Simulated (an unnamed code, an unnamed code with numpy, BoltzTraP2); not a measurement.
## CuI: Seebeck coefficient, 300 K against p-type doping, fitted and tested on a withheld row

System: CuI, 2 Cu and 2 I in the cell, space group P6_3mc. Cell as run: a = 4.131, b = 4.131, c = 6.812 Å, angles 90.0, 90.0, 120.0°, 4 atoms. From the study “Band extrema and thermoelectric coefficients of CuI”.

Method: DFT LDA, scalar-relativistic, plane waves, PAW (unnamed code). Settings shared by all rows: cutoff 420 eV. Semilocal functionals usually give gaps that are too small, and light masses that are too light along with them. Spin–orbit coupling is left out, which can shift and split bands of the heavier elements.

Boltzmann transport in rigid bands with a constant relaxation time, without phonon drag. Mean of the diagonal.

Results; the value marked ? is withheld:

```tsv
p-type doping (cm⁻³)	Seebeck coefficient, 300 K (μV/K)
1.000e17	744.7
1.000e18	546.5
3.000e18	452.2
1.000e19	?
3.000e19	259.1
1.000e20	168.1
3.000e20	103.6
1.000e21	57.5
```

Choose a law, fit it, and give the withheld Seebeck coefficient, 300 K (p-type doping = 1.000e19 cm⁻³).

**Law.** For a non-degenerate semiconductor the Seebeck coefficient moves by (k/e) ln 10 = 198 μV/K for each decade of carriers, a straight line in log10 n. Only rows with |S| over 200 μV/K (a picked bound, near the onset of degeneracy) and past any maximum of |S| are used. In symbols, S = c0 + c1 log10 n, with Seebeck coefficient, 300 K in μV/K.

**Fit.** Least squares on 4 rows: the means are 18.2385 for log10 n and 500.625 for the value; the sums about the means are Sxx = 3.18153 and Sxy = -623.906. So c1 = Sxy/Sxx = -196.103 and c0 = 500.625 − c1 × 18.2385 = 4077.24.

```tsv
p-type doping (cm⁻³)	log10 n	computed	fit	computed − fit
1.000e17	17	744.7	743.49	1.21
1.000e18	18	546.5	547.39	-0.89
3.000e18	18.477	452.2	453.84	-1.64
3.000e19	19.477	259.1	257.74	1.36
```

The slope is -196 μV/K a decade, 99 % of the non-degenerate 198.

**Prediction.** At p-type doping = 1.000e19 cm⁻³, log10 n = 19, so the law predicts 351.28 μV/K. The computed value is 349.8 μV/K, 1.48 below the prediction (0.4 % of it). The row lies between fitted rows, so this is an interpolation. The miss is about equal to the rms residual of the fit, 1.30.

Measured cost of this study's runs, whether or not they are used above (unnamed code, LDA, CuI, 4 atoms, cutoff 420 eV), all on 2 threads of Intel Xeon Platinum 8488C (Sapphire Rapids), shared host:

| run | k-mesh | dense mesh | runs | wall time |
| --- | --- | --- | --- | --- |
| SCF | 6×6×4 | – | 1 | 4 s |
| cell relaxation | 9×9×4 | – | 3 | 12 to 37 s each |
| SCF, dense-mesh levels and bands, from a saved state | 9×9×4 | 18×18×10 | 1 | 34 s |
| SCF and states at listed k-points, from a saved state | 9×9×4 | – | 3 | 6.6 to 20 s each |

[Launcher and loader lines and one remark on files are left out of these logs.]

[Logs are printed without paths, hosts, clocks, repeated set-up lines and the standing remarks that a program may print on its own settings, such as how far it seeks lower states.]

[Hosts, paths, dates, database ids (printed as entryN), source tags and the programs' standing remarks are cut or masked in the printed files.]
